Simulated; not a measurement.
# vanadium_Li (+1) in a 56-atom cell of LiMgVO4 (Cmcm)

Aim: the structure, spin and electronic states of vanadium_Li in LiMgVO4 (Cmcm) with charge +1. The model is a cell of 56 host atoms with 1 Li taken out and 1 V put in.

Program: an electronic-structure code. Level of theory: plane-wave PAW DFT, PBEsol; relaxation and single points of a defect supercell at fixed charge in a uniform background. Results are calculated unless marked as measured.

### Step 1. Starting point

The cell holds 56 atoms: 7 Li, 9 V, 8 Mg and 32 O. Its edges and angles: a = 10.594 Å, b = 8.385 Å, c = 10.248 Å, α = 68.5°, β = 47.4°, γ = 64.1°. It derives from LiMgVO4 (space group Cmcm). Nearest the centre at fractional (0.544, 0.706, 0.294): V7 at 0.00 Å, O25 at 1.93 Å, O55 at 1.93 Å, O52 at 2.08 Å, O31 at 2.08 Å, V23 at 2.64 Å, O51 at 3.08 Å, O29 at 3.08 Å. The cell carries charge +1.

Screening for the image-charge correction: ε∞ = (3.63, 3.69, 3.60), ε0 = (12.15, 8.58, 7.38), from a response run on this crystal (DFPT, PBEsol) at that run's own cell.

The cell's shortest repeat is 8.4 Å.

The run is spin-polarised, with the moment locked to 1 μB.

### Step 2. Relaxing the atoms, PBEsol

Random displacements of about 0.05 Å break the site symmetry at the start, so that the relaxation can reach a distorted minimum if there is one. Forces are taken at one point at (¼, ¼, ¼). The cell holds 1 electron fewer than the neutral one, with a uniform background that keeps it neutral on the whole. The electron count is odd, so at least one spin is unpaired; this run locks the moment at 1 μB.

qp1_M1.relax/input.yaml reads:

```yaml
crystal:
  lattice:
    - [0.0, 8.5717248, 6.22503206]
    - [5.61714234, 0.0, 6.22503206]
    - [5.61714234, 8.5717248, 0.0]
  atoms:
    - { symbol: Li, position: [0.4561773, 0.2938227, 0.2061773] }
    - { symbol: Li, position: [0.4561773, 0.2938227, 0.7061773] }
    - { symbol: Li, position: [0.9561773, 0.7938227, 0.2061773] }
    - { symbol: Li, position: [0.9561773, 0.7938227, 0.7061773] }
    - { symbol: Li, position: [0.0438227, 0.2061773, 0.2938227] }
    - { symbol: Li, position: [0.0438227, 0.2061773, 0.7938227] }
    - { symbol: V, position: [0.5438227, 0.7061773, 0.2938227] }
    - { symbol: Li, position: [0.5438227, 0.7061773, 0.7938227] }
    - { symbol: Mg, position: [0.0, 0.5, 0.0] }
    - { symbol: Mg, position: [0.0, 0.5, 0.5] }
    - { symbol: Mg, position: [0.5, 0.0, 0.0] }
    - { symbol: Mg, position: [0.5, 0.0, 0.5] }
    - { symbol: Mg, position: [0.25, 0.75, 0.25] }
    - { symbol: Mg, position: [0.25, 0.75, 0.75] }
    - { symbol: Mg, position: [0.75, 0.25, 0.25] }
    - { symbol: Mg, position: [0.75, 0.25, 0.75] }
    - { symbol: V, position: [0.30234376, 0.44765624, 0.05234376] }
    - { symbol: V, position: [0.30234376, 0.44765624, 0.55234376] }
    - { symbol: V, position: [0.80234376, 0.94765624, 0.05234376] }
    - { symbol: V, position: [0.80234376, 0.94765624, 0.55234376] }
    - { symbol: V, position: [0.19765624, 0.05234376, 0.44765624] }
    - { symbol: V, position: [0.19765624, 0.05234376, 0.94765624] }
    - { symbol: V, position: [0.69765624, 0.55234376, 0.44765624] }
    - { symbol: V, position: [0.69765624, 0.55234376, 0.94765624] }
    - { symbol: O, position: [0.35567399, 0.61446977, 0.38553023] }
    - { symbol: O, position: [0.35567399, 0.61446977, 0.88553023] }
    - { symbol: O, position: [0.85567399, 0.11446977, 0.38553023] }
    - { symbol: O, position: [0.85567399, 0.11446977, 0.88553023] }
    - { symbol: O, position: [0.25754378, 0.99245622, 0.26235582] }
    - { symbol: O, position: [0.25754378, 0.99245622, 0.76235582] }
    - { symbol: O, position: [0.75754378, 0.49245622, 0.26235582] }
    - { symbol: O, position: [0.75754378, 0.49245622, 0.76235582] }
    - { symbol: O, position: [0.24245622, 0.50754378, 0.23764418] }
    - { symbol: O, position: [0.24245622, 0.50754378, 0.73764418] }
    - { symbol: O, position: [0.74245622, 0.00754378, 0.23764418] }
    - { symbol: O, position: [0.74245622, 0.00754378, 0.73764418] }
    - { symbol: O, position: [0.36446977, 0.10567399, 0.39432601] }
    - { symbol: O, position: [0.36446977, 0.10567399, 0.89432601] }
    - { symbol: O, position: [0.86446977, 0.60567399, 0.39432601] }
    - { symbol: O, position: [0.86446977, 0.60567399, 0.89432601] }
    - { symbol: O, position: [0.14432601, 0.88553023, 0.11446977] }
    - { symbol: O, position: [0.14432601, 0.88553023, 0.61446977] }
    - { symbol: O, position: [0.64432601, 0.38553023, 0.11446977] }
    - { symbol: O, position: [0.64432601, 0.38553023, 0.61446977] }
    - { symbol: O, position: [0.48764418, 0.26235582, 0.49245622] }
    - { symbol: O, position: [0.48764418, 0.26235582, 0.99245622] }
    - { symbol: O, position: [0.98764418, 0.76235582, 0.49245622] }
    - { symbol: O, position: [0.98764418, 0.76235582, 0.99245622] }
    - { symbol: O, position: [0.01235582, 0.23764418, 0.00754378] }
    - { symbol: O, position: [0.01235582, 0.23764418, 0.50754378] }
    - { symbol: O, position: [0.51235582, 0.73764418, 0.00754378] }
    - { symbol: O, position: [0.51235582, 0.73764418, 0.50754378] }
    - { symbol: O, position: [0.13553023, 0.39432601, 0.10567399] }
    - { symbol: O, position: [0.13553023, 0.39432601, 0.60567399] }
    - { symbol: O, position: [0.63553023, 0.89432601, 0.10567399] }
    - { symbol: O, position: [0.63553023, 0.89432601, 0.60567399] }
  host:
    repeats: [1, 1, 1]
    atoms:
      - { symbol: Li, position: [0.4561773, 0.2938227, 0.2061773] }
      - { symbol: Li, position: [0.4561773, 0.2938227, 0.7061773] }
      # ... 54 more atoms of the perfect host
total_charge: 1
basis:
  ecutwfc: 420
  xc_grid: 2
hamiltonian:
  xc: pbesol
kpoints:
  mp_grid: { grid: [1, 1, 1], shift: [0.25, 0.25, 0.25] }
magnetization:
  spin_polarized: true
  initial_magnetization: 1
  spin_locking: { lock_magnetization: hard }
scf:
  occupations: { method: fixed }
  max_iter: 80
output:
  forces: true
  charged_corrections:
    epsilon: [3.63, 3.69, 3.6]
    static_epsilon: [12.15, 8.58, 7.38]
    defect_position: [0.543823, 0.706177, 0.293823]
relax:
  f_tol: 0.02
  max_steps: 80
  random_displacement: { amplitude: 0.05, seed: 8238 }
checkpoint:
  write: "../qp1_M1.relax.run"
  compress: false
  write_wavefunctions: true
  write_every: 100000
```

Run with:

```
dft run input.yaml --threads 4 --pin off --max-ram 7536MiB --backend cpu --events-out ev --progress --plain --runs-dir out
```

Numbers of over 12 decimals in the logs are rounded to 6 here.

The log of the run:

```text
[... repeated set-up lines and file paths are left out, and long positions are rounded to six places ...]
Engine: dft, aarch64-unknown-linux-gnu
Pseudopotentials: kind: paw
Pseudopotential: Li, paw, valence charge 3, recommended cutoff 420 eV (normal), Li.paw
Pseudopotential: V, paw, valence charge 13, recommended cutoff 420 eV (normal), V.paw
Pseudopotential: Mg, paw, valence charge 10, recommended cutoff 420 eV (normal), Mg.paw
Pseudopotential: O, paw, valence charge 6, recommended cutoff 420 eV (normal), O.paw
Functional definition: PBEsol
  exchange = pbesol_x
  correlation = pbesol_c
Crystal: 56 atoms, lattice volume = 599.453 Å³
Basis set: ecut = 420 eV, 11639 PW (Γ), exchange–correlation on 144×120×144 points (8 copies of the dense FFT grid, shifted against one another)
Bands: 261, of which v1, the nominal top of the filled ones, is band 205 counted from 1 (204 counted from 0)
Symmetry: 1 space group operations
k-points: 1
Non-local potential: Li, projectors of the file, l = 0: 3, l = 1: 2, l = 2: 1
Non-local potential: V, projectors of the file, l = 0: 3, l = 1: 2, l = 2: 3, l = 3: 1
Non-local potential: Mg, projectors of the file, l = 0: 3, l = 1: 2, l = 2: 1
Non-local potential: O, projectors of the file, l = 0: 2, l = 1: 2, l = 2: 1
PAW form: soft (Blöchl's): semilocal exchange-correlation on the pseudo side does not see the compensation charge
PAW frozen core: V, regenerated for the run's functional, and the local potential with it (the file was generated under x = pbe(κ = 0.804, μ = 0.219515), c = pbe(β = 0.066725))
PAW frozen core: Mg, regenerated for the run's functional, and the local potential with it (the file was generated under x = pbe(κ = 0.804, μ = 0.219515), c = pbe(β = 0.066725))
PAW frozen core: O, regenerated for the run's functional, and the local potential with it (the file was generated under x = pbe(κ = 0.804, μ = 0.219515), c = pbe(β = 0.066725))
PAW one-centre angular grid: Li, 110 points (default); XC on 64 Gauss nodes
PAW one-centre angular grid: V, 590 points (default); XC on 64 Gauss nodes
PAW one-centre angular grid: Mg, 110 points (default); XC on 64 Gauss nodes
PAW one-centre angular grid: O, 110 points (default); XC on 64 Gauss nodes
Initial density: superposition of atomic densities (chi_scale 0.1, normalization cell, long waves kept (reshape's long-wave potential 0.24 eV rms))
Starting moments: Σ|m| = 1 μB on 56 of 56 sites
Initial wavefunctions: pseudopotential atomic-orbital guess
Functional: x = pbesol(κ = 0.804, μ = 0.123457), c = pbesol(β = 0.046)
SCF iter   1: F=—  HF=-60709.801511 eV  |F-HF|=—  |Δ(HF+E_count)|=         —  Δρ=6.05e-2 (↑6.05e-2 ↓5.39e-2)  dr2=9.63e1  dr2_m=4.16e-1  M=1.000 μB ∫|m|=1.062 μB  β_m=0.30  ethr=3.10e-3  ⟨swp⟩=4.0  Hψ=1622  notcnv=0  defer=104
preconditioner: auto → Resta (q_TF=auto, 2.560 Å⁻¹)  ε∞=6.3  [insulator: Δε(μ)=0.176 eV  Ē_g=10.631 eV  n_scr=174 (ndim 8)  ℏωp=24.4 eV  f_vac=0.000  ε∞_Penn≈6.3]
spin=Collinear: Resta preconditioning applied to the charge; magnetization (m = ρ↑ − ρ↓) channel mixes plain (no charge-response kernel on spin).
SCF iter   2: F=—  HF=-60701.126303 eV  |F-HF|=—  |Δ(HF+E_count)|=    8.68e0  Δρ=3.67e-2 (↑3.53e-2 ↓3.67e-2)  dr2=3.45e1  dr2_m=2.59e-1  M=1.000 μB ∫|m|=1.080 μB  β_m=0.28  ethr=3.10e-3  ⟨swp⟩=4.0  Hψ=946  notcnv=0  defer=106
SCF iter   3: F=—  HF=-60698.876688 eV  |F-HF|=—  |Δ(HF+E_count)|=    2.25e0  Δρ=2.85e-2 (↑2.85e-2 ↓2.28e-2)  dr2=1.36e1  dr2_m=4.64e-1  M=1.000 μB ∫|m|=1.094 μB  β_m=0.35  ethr=3.10e-3  ⟨swp⟩=2.0  Hψ=865  notcnv=0  defer=106
SCF iter   4: F=—  HF=-60697.942180 eV  |F-HF|=—  |Δ(HF+E_count)|=   9.35e-1  Δρ=2.04e-2 (↑1.88e-2 ↓2.04e-2)  dr2=9.85e0  dr2_m=1.44e-1  M=1.000 μB ∫|m|=1.182 μB  β_m=0.35  ethr=3.10e-3  ⟨swp⟩=2.0  Hψ=870  notcnv=0  defer=105
SCF iter   5: F=—  HF=-60697.158773 eV  |F-HF|=—  |Δ(HF+E_count)|=   7.83e-1  Δρ=9.30e-3 (↑9.30e-3 ↓6.94e-3)  dr2=1.49e0  dr2_m=3.37e-2  M=1.000 μB ∫|m|=1.281 μB  β_m=0.37  ethr=2.41e-3  ⟨swp⟩=3.0  Hψ=1172  notcnv=0  defer=105
SCF iter   6: F=—  HF=-60697.112974 eV  |F-HF|=—  |Δ(HF+E_count)|=   4.58e-2  Δρ=4.90e-3 (↑4.90e-3 ↓4.51e-3)  dr2=3.61e-1  dr2_m=3.84e-2  M=1.000 μB ∫|m|=1.434 μB  β_m=0.40  ethr=3.64e-4  ⟨swp⟩=3.5  Hψ=748  notcnv=0  defer=109
SCF iter   7: F=—  HF=-60697.152248 eV  |F-HF|=—  |Δ(HF+E_count)|=   3.93e-2  Δρ=4.51e-3 (↑3.75e-3 ↓4.51e-3)  dr2=1.15e-1  dr2_m=6.16e-2  M=1.000 μB ∫|m|=1.595 μB  β_m=0.62  ethr=8.82e-5  ⟨swp⟩=3.0  Hψ=709  notcnv=0  defer=109
SCF iter   8: F=—  HF=-60697.243905 eV  |F-HF|=—  |Δ(HF+E_count)|=   9.17e-2  Δρ=3.27e-3 (↑3.26e-3 ↓3.27e-3)  dr2=6.75e-2  dr2_m=3.45e-2  M=1.000 μB ∫|m|=1.729 μB  β_m=0.81  ethr=2.81e-5  ⟨swp⟩=3.5  Hψ=809  notcnv=0  defer=109
SCF iter   9: F=—  HF=-60697.291994 eV  |F-HF|=—  |Δ(HF+E_count)|=   4.81e-2  Δρ=2.45e-3 (↑2.45e-3 ↓2.27e-3)  dr2=1.27e-1  dr2_m=1.94e-3  M=1.000 μB ∫|m|=1.761 μB  β_m=0.67  ethr=1.65e-5  ⟨swp⟩=4.5  Hψ=892  notcnv=0  defer=109
SCF iter  10: F=—  HF=-60697.280988 eV  |F-HF|=—  |Δ(HF+E_count)|=   1.10e-2  Δρ=1.38e-3 (↑1.38e-3 ↓1.36e-3)  dr2=4.09e-2  dr2_m=9.65e-4  M=1.000 μB ∫|m|=1.769 μB  β_m=0.54  ethr=1.65e-5  ⟨swp⟩=2.5  Hψ=878  notcnv=0  defer=109
SCF iter  11: F=—  HF=-60697.275826 eV  |F-HF|=—  |Δ(HF+E_count)|=   5.16e-3  Δρ=4.29e-4 (↑4.29e-4 ↓2.72e-4)  dr2=1.69e-3  dr2_m=2.74e-4  M=1.000 μB ∫|m|=1.771 μB  β_m=0.70  ethr=1.00e-5  ⟨swp⟩=3.0  Hψ=769  notcnv=0  defer=109
SCF iter  12: F=—  HF=-60697.277166 eV  |F-HF|=—  |Δ(HF+E_count)|=   1.34e-3  Δρ=3.07e-4 (↑3.07e-4 ↓2.22e-4)  dr2=1.26e-3  dr2_m=1.06e-4  M=1.000 μB ∫|m|=1.771 μB  β_m=0.65  ethr=4.13e-7  ⟨swp⟩=2.0  Hψ=903  notcnv=0  defer=109
SCF iter  13: F=—  HF=-60697.277376 eV  |F-HF|=—  |Δ(HF+E_count)|=   2.10e-4  Δρ=2.88e-4 (↑2.36e-4 ↓2.88e-4)  dr2=1.81e-3  dr2_m=6.18e-5  M=1.000 μB ∫|m|=1.770 μB  β_m=0.50  ethr=3.09e-7  ⟨swp⟩=2.5  Hψ=809  notcnv=0  defer=109
SCF iter  14: F=—  HF=-60697.277265 eV  |F-HF|=—  |Δ(HF+E_count)|=   1.11e-4  Δρ=1.10e-4 (↑1.10e-4 ↓8.81e-5)  dr2=1.10e-4  dr2_m=2.63e-5  M=1.000 μB ∫|m|=1.772 μB  β_m=0.57  ethr=3.09e-7  ⟨swp⟩=2.5  Hψ=724  notcnv=0  defer=109
SCF iter  15: F=—  HF=-60697.277288 eV  |F-HF|=—  |Δ(HF+E_count)|=   2.31e-5  Δρ=7.59e-5 (↑7.59e-5 ↓5.50e-5)  dr2=2.94e-5  dr2_m=1.49e-5  M=1.000 μB ∫|m|=1.770 μB  β_m=0.79  ethr=2.68e-8  ⟨swp⟩=2.5  Hψ=797  notcnv=0  defer=109
SCF iter  16: F=—  HF=-60697.277331 eV  |F-HF|=—  |Δ(HF+E_count)|=   4.34e-5  Δρ=8.78e-5 (↑6.76e-5 ↓8.78e-5)  dr2=1.39e-4  dr2_m=9.27e-6  M=1.000 μB ∫|m|=1.768 μB  β_m=0.67  ethr=7.18e-9  ⟨swp⟩=3.5  Hψ=813  notcnv=0  defer=109  recentre
[...]
relax step   5: F+E_penalty+E_count = -60699.55127638 eV  Δ(F+E_penalty+E_count) = -6.330e-3 eV  max|allowed force component| = 4.303e-2 eV/Å  Δτ_max = 0.0181 Å  (12 SCF iters, dr2 threshold 7.52e-7 eV, accepted)
SCF iter   1: F=—  HF=-60699.551111 eV  |F-HF|=—  |Δ(HF+E_count)|=         —  Δρ=2.39e-4 (↑2.39e-4 ↓2.30e-4)  dr2=9.18e-4  dr2_m=2.75e-5  M=1.000 μB ∫|m|=1.715 μB  β_m=0.30  ethr=3.90e-6  ⟨swp⟩=4.0  Hψ=929  notcnv=0  defer=109
SCF iter   2: F=—  HF=-60699.551020 eV  |F-HF|=—  |Δ(HF+E_count)|=   9.07e-5  Δρ=1.49e-4 (↑1.49e-4 ↓1.46e-4)  dr2=2.72e-4  dr2_m=1.17e-5  M=1.000 μB ∫|m|=1.715 μB  β_m=0.42  ethr=2.25e-7  ⟨swp⟩=1.0  Hψ=548  notcnv=0  defer=104
SCF iter   3: F=—  HF=-60699.551007 eV  |F-HF|=—  |Δ(HF+E_count)|=   1.35e-5  Δρ=8.40e-5 (↑8.40e-5 ↓8.30e-5)  dr2=1.34e-4  dr2_m=2.82e-6  M=1.000 μB ∫|m|=1.715 μB  β_m=0.45  ethr=6.65e-8  ⟨swp⟩=2.0  Hψ=613  notcnv=0  defer=104
SCF iter   4: F=—  HF=-60699.550956 eV  |F-HF|=—  |Δ(HF+E_count)|=   5.14e-5  Δρ=4.38e-5 (↑4.38e-5 ↓3.28e-5)  dr2=3.81e-5  dr2_m=8.04e-7  M=1.000 μB ∫|m|=1.714 μB  β_m=0.43  ethr=3.28e-8  ⟨swp⟩=2.0  Hψ=613  notcnv=0  defer=104
SCF iter   5: F=—  HF=-60699.551877 eV  |F-HF|=—  |Δ(HF+E_count)|=   9.21e-4  Δρ=2.26e-5 (↑2.26e-5 ↓1.51e-5)  dr2=9.85e-6  dr2_m=2.21e-7  M=1.000 μB ∫|m|=1.714 μB  β_m=0.39  ethr=9.31e-9  ⟨swp⟩=2.0  Hψ=731  notcnv=0  defer=104
SCF iter   6: F=—  HF=-60699.551876 eV  |F-HF|=—  |Δ(HF+E_count)|=   5.83e-7  Δρ=1.02e-5 (↑9.93e-6 ↓1.02e-5)  dr2=2.06e-6  dr2_m=4.31e-8  M=1.000 μB ∫|m|=1.714 μB  β_m=0.56  ethr=2.41e-9  ⟨swp⟩=2.0  Hψ=613  notcnv=0  defer=104
SCF iter   7: F=—  HF=-60699.551877 eV  |F-HF|=—  |Δ(HF+E_count)|=   7.42e-7  Δρ=1.72e-5 (↑1.72e-5 ↓1.24e-5)  dr2=6.97e-6  dr2_m=9.65e-8  M=1.000 μB ∫|m|=1.714 μB  β_m=0.41  ethr=5.03e-10  ⟨swp⟩=2.5  Hψ=797  notcnv=0  defer=104  recentre
SCF iter   8: F=—  HF=-60699.551877 eV  |F-HF|=—  |Δ(HF+E_count)|=   4.28e-7  Δρ=3.58e-6 (↑3.15e-6 ↓3.58e-6)  dr2=2.92e-7  dr2_m=4.75e-9  M=1.000 μB ∫|m|=1.714 μB  β_m=0.45  ethr=5.03e-10  ⟨swp⟩=2.5  Hψ=690  notcnv=0  defer=104
iter 9 did not close the SCF: its close was put off for a magnetic moment that had not settled (scf_convergence_deferred on its scf_iter line)
SCF iter   9: F=-60699.551877 eV  HF=-60699.551877 eV  |F-HF|=1.43e-8  |Δ(HF+E_count)|=   4.91e-8  Δρ=2.35e-6 (↑2.35e-6 ↓1.80e-6)  dr2=8.55e-8  dr2_m=6.03e-9  M=1.000 μB ∫|m|=1.714 μB  β_m=0.48  ethr=2.44e-11  ⟨swp⟩=3.0  Hψ=1312  notcnv=0
SCF iter  10: F=-60699.551877 eV  HF=-60699.551877 eV  |F-HF|=2.44e-9  |Δ(HF+E_count)|=   2.26e-8  Δρ=9.75e-7 (↑9.75e-7 ↓8.59e-7)  dr2=1.43e-8  dr2_m=1.11e-9  M=1.000 μB ∫|m|=1.714 μB  ethr=2.09e-11  ⟨swp⟩=2.0  Hψ=1344  notcnv=0
SCF 6 converged in 10 iterations: F = -60699.551877 eV  dr2 = 1.43e-8
relax step   6: F+E_penalty+E_count = -60699.55187673 eV  Δ(F+E_penalty+E_count) = -6.004e-4 eV  max|allowed force component| = 1.664e-2 eV/Å  Δτ_max = 0.0087 Å  (10 SCF iters, accepted)
NSCF: frozen V_eff on 1 k-points
the band table was solved once a step of the walk had ended and its energy, with any forces and stress, was formed, with the checks that follow a solve (2150 applications of the Hamiltonian). They found nothing against the state; [...]
SCF converged after 10 iterations
Stability checked in part: among states of this total moment the steps that led to this state did not find it unstable. No probe was made; neither looks for a lower state of another moment (fixed_total_moment; see scf.lower_state_search)
Magnetization: 1.0000 μB (205.0000 up, 204.0000 down)
Absolute magnetization: 1.7154 μB (∫|ρ↑−ρ↓|, with the PAW one-centre terms)
Spin contamination: 0.1152 ħ² per cell (⟨S²⟩ above its minimum at these occupations)
Per-site moments (μB) at R_I (Å): [(0.00010244, 0.796921), (-0.00030942, 0.776763), (-0.000308645, 0.776901), [... 53 left out ...]
Free energy (F): -60699.551877 eV
Harris-Foulkes:  -60699.551877 eV  (|F-HF|=2.44e-9)
Internal energy: -60699.551877 eV  (E = F + TS)
E sigma→0 (E₀):  -60699.551877 eV
Fermi energy:    8.277342 (↑ 8.277342, ↓ 8.165691) eV
--- Per-component energies (eV) ---
  E_band       = -5894.050260
  E_kinetic    = 9395.221636
  E_local      = -37249.535655  (includes V_loc(G=0)·N_el)
  E_nonlocal   = 1643.966296
  E_hartree    = 14182.513545
  E_xc         = -3800.441349
  E_vxc        = -4869.047256  (∫ρ·V_xc dr)
  E_paw        = -17018.524958  (= ΣΔE_a)
  E_vpaw       = -3179.763305  (= ΣTr[D̂ρ^β])
  E_aug_tail   = 0.081239  (compensation charges beyond the density's cutoff)
  E_ewald      = -27855.779854
  E_core_change = 2.947223  (= ΣΔE_core)
  E_smearing   = -0.000000  (= −TS)
  E_closure    = 0.000000  (closes the sum)
  E_deformation_potential = 16.021829  (in the stress; not in F)
  Σ components = -60699.551877   (vs F -60699.551877, Δ=0.00e0)
--- Forces (eV/Å), atoms counted from 1 ---
  atom   1  Li    -0.00256927     0.00144869    -0.00084022
  atom   2  Li     0.00056707    -0.00277142    -0.00092946
  [... 4 atoms left out ...]
  atom   7  V      0.00381121     0.00426275    -0.00457073
  [... 10 atoms left out ...]
  atom  18  V     -0.00992414    -0.00227295     0.01146563
  atom  19  V     -0.00823455     0.00015119    -0.01356521
  [... 3 atoms left out ...]
  atom  23  V     -0.00483071    -0.00731243     0.00088161
  [... 1 atom left out ...]
  atom  25  O      0.00026093    -0.00403818     0.00207198
  [... 3 atoms left out ...]
  atom  29  O     -0.00311752     0.00548864     0.00048952
  [... 1 atom left out ...]
  atom  31  O     -0.00552352     0.00171232     0.00224083
  [... 19 atoms left out ...]
  atom  51  O      0.00921157    -0.00180194     0.00018481
  atom  52  O      0.00243956     0.00032435     0.00248606
  [... 2 atoms left out ...]
  atom  55  O     -0.00101026    -0.00642161    -0.00092764
  [... 1 atom left out ...]
  max |Σ_I F_I| component: 4.56e-6 eV/Å
--- Charged-cell corrections in eV (Makov–Payne, q = +1.000 e, ε = [12.150, 8.580, 7.380]) ---
  F (periodic)     = -60699.551877  (uncorrected; the corrections below are reported, never added to it)
  E_corr1          = +0.266744  (monopole, q²α_M/2ε̄L, of the cell on which ε is isotropic)
  F Makov-Payne    = -60699.285132  (F + E_corr1; no measured alignment; for a localised charge, not one spread in a band: unchecked)
  no potential alignment in this run, which stands beside a crystal: run the host's input off dft write-host-input, and read the two finished runs by dft place-levels (neither reads a slab, a wire or a sheet, whose cell leaves a vacuum)
--- Band table (eV) ---
  k-point 0 ↑: bands = ["-66.3661", "-66.3650", "-66.2930", "-66.2922", [... 253 left out ...] "15.2902", "15.3581", "15.3726", "15.4569"]
  k-point 0 ↓: bands = ["-66.3661", "-66.3650", "-66.2928", "-66.2920", [... 253 left out ...] "15.2954", "15.3645", "15.3802", "15.4675"]
--- Relaxed structure (6 steps of the walk, 6 accepted, 0 SCFs on fresh bases) ---
  F+E_penalty+E_count = -60699.55187673 eV   max|allowed force component| = 1.664e-2 eV/Å
  atoms:
    - { symbol: Li, position: [0.454391, 0.294715, 0.205950] }
    - { symbol: Li, position: [0.456612, 0.290000, 0.709867] }
    [... 4 atoms left out ...]
    - { symbol: V, position: [0.553201, 0.695998, 0.304666] }
    [... 10 atoms left out ...]
    - { symbol: V, position: [0.301463, 0.443242, 0.557268] }
    - { symbol: V, position: [0.805727, 0.947803, 0.052924] }
    [... 3 atoms left out ...]
    - { symbol: V, position: [0.697933, 0.551127, 0.449803] }
    [... 1 atom left out ...]
    - { symbol: O, position: [0.371383, 0.617766, 0.383096] }
    [... 3 atoms left out ...]
    - { symbol: O, position: [0.260010, 0.988841, 0.264459] }
    [... 1 atom left out ...]
    - { symbol: O, position: [0.752364, 0.496748, 0.251872] }
    [... 19 atoms left out ...]
    - { symbol: O, position: [0.513008, 0.736144, 0.011452] }
    - { symbol: O, position: [0.500042, 0.748949, 0.504065] }
    [... 2 atoms left out ...]
    - { symbol: O, position: [0.631307, 0.877802, 0.123013] }
    [... 1 atom left out ...]
```

The job ended after 2.6 min (4 threads of Arm Neoverse V1, shared host; peak memory 2 GiB).

Relaxation path:

```tsv
step	energy less that of the first step (eV)	largest force component (eV/Å)
1	0.0000	4.5273
2	-1.4829	2.1445
3	-2.1719	0.6034
4	-2.2676	0.1097
5	-2.2739	0.0430
6	-2.2745	0.0166
```

The atoms that moved most (Å, from the sites as typed, ahead of the random displacement, the mean shift of all atoms taken out):

```tsv
atom	dx	dy	dz	length
V7	0.000	0.171	0.001	0.171
O25	0.001	0.112	0.124	0.167
O55	0.001	0.110	-0.123	0.165
O52	0.041	-0.137	0.000	0.143
O31	-0.038	-0.136	0.000	0.141
O39	0.002	-0.032	0.036	0.048
O44	-0.001	-0.031	-0.036	0.047
Mg10	-0.001	-0.046	0.005	0.046
```

The largest force component ends at 0.0166 eV/Å, within the tolerance of 0.02 eV/Å. The energy fell by 2.27 eV, counted from the randomly displaced start.

Neighbours of V7 at the end:

```tsv
atom	distance (Å)
O55	1.845
O25	1.846
O31	1.892
O52	1.892
V23	2.485
V19	3.139
V18	3.140
O29	3.191
O51	3.192
```

[end of part 1 of 3]

[Logs are printed without paths, hosts, clocks, repeated set-up lines and the standing remarks that a program may print on its own settings, such as how far it seeks lower states.]

[Hosts, paths, dates, database ids (printed as entryN), source tags and the programs' standing remarks are cut or masked in the printed files.]

[A defect's name tells the site on which it was built; relaxed atoms can leave that site.]

[For some hosts the program warned that the k-mesh of the response run may be too coarse for force constants and the static dielectric constant; such warnings are not shown here.]
